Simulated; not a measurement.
# CdS (Greenockite, P6_3mc): pressure against volume, fitted and tested on a withheld row

The database entry behind the starting cell differs from later determinations by our own check (about 0.35 % long), so it need not match the best structure at ambient conditions.

System: CdS (Greenockite, P6_3mc), 2 S and 2 Cd in the cell. From the study “Phonons of CdS (Greenockite, P6_3mc) against volume”.

Method: DFT PBE, scalar-relativistic, plane waves, PAW; PAW set soft_1. Settings shared by all rows: cutoff 420 eV. Only the zone centre was solved, so an instability at another wavevector cannot show here.

Each row is one cell with its response, relaxed at fixed volume as far as symmetry leaves anything free; energies are extrapolated to zero smearing, and E0 is that at rest; the axis is the Cartesian z axis of the cell; shape and atoms are relaxed in each cell where symmetry leaves them free.

The table, with one value held back:

```
volume (Å³/atom)  pressure (GPa)
           23.44           7.130
          23.961           5.367
          24.482               ?
          25.002           2.384
          25.523           1.125
          25.784           0.547
          26.044          -0.001
          26.565          -1.008
          27.086          -1.909
          27.607          -2.714
```

**Question.** Choose a law, fit it, and give the withheld pressure (volume = 24.482 Å³/atom).

**Law.** The bulk modulus is B = −dP/d ln V, and it changes with volume, so the pressure is fitted as a parabola in u = ln(V/25.784). In symbols, P = c0 + c1 u + c2 u², with pressure in GPa.

**Fit.** Least squares on 9 rows gives c0 = 0.54129, c1 = -56.3908 and c2 = 131.717.

```
volume (Å³/atom)          u  computed      fit  computed − fit
           23.44   -0.09531     7.130   7.1124          0.0176
          23.961  -0.073327     5.367   5.3845         -0.0175
          25.002  -0.030798     2.384   2.4030         -0.0190
          25.523  -0.010174     1.125   1.1287         -0.0037
          25.784          0     0.547   0.5413          0.0057
          26.044   0.010033    -0.001  -0.0112          0.0102
          26.565    0.02984    -1.008  -1.0241          0.0161
          27.086   0.049263    -1.909  -1.9170          0.0080
          27.607   0.068315    -2.714  -2.6963         -0.0177
```

At V = 25.784, where u = 0, the slope gives B = −dP/d ln V = 56.4 GPa. The fit crosses zero pressure at u = 0.00982, V = 26.04 Å³/atom.

**Prediction.** At volume = 24.482 Å³/atom, u = -0.051816, so the law predicts 3.8169 GPa. The computed value is 3.792 GPa, 0.0249 below the prediction (0.7 % of it). The row lies between fitted rows, so this is an interpolation. The miss is 1.8 times the rms residual of the fit, 0.0140.

Wall times in the study that this comes from, which may hold more runs than are used here (PBE, CdS, 4 atoms, cutoff 420 eV), all on 4 threads of Intel Xeon Platinum 8259CL at 2.50GHz (Skylake/Cascade Lake), shared host:

| run | k-mesh | runs | wall time |
| --- | --- | --- | --- |
| cell relaxation | 9×9×4 | 1 | 17 s |
| cell relaxation | 15×15×8 | 10 | 21 to 36 s each |
| DFPT phonons and Raman tensors | 15×15×8 | 1 | 21 min |
| DFPT phonons | 15×15×8 | 9 | 5.8 to 6.7 min each |

[Logs are printed without paths, hosts, clocks, repeated set-up lines and the standing remarks that a program may print on its own settings, such as how far it seeks lower states.]

[Hosts, paths, dates, database ids (printed as entryN), source tags and the programs' standing remarks are cut or masked in the printed files.]
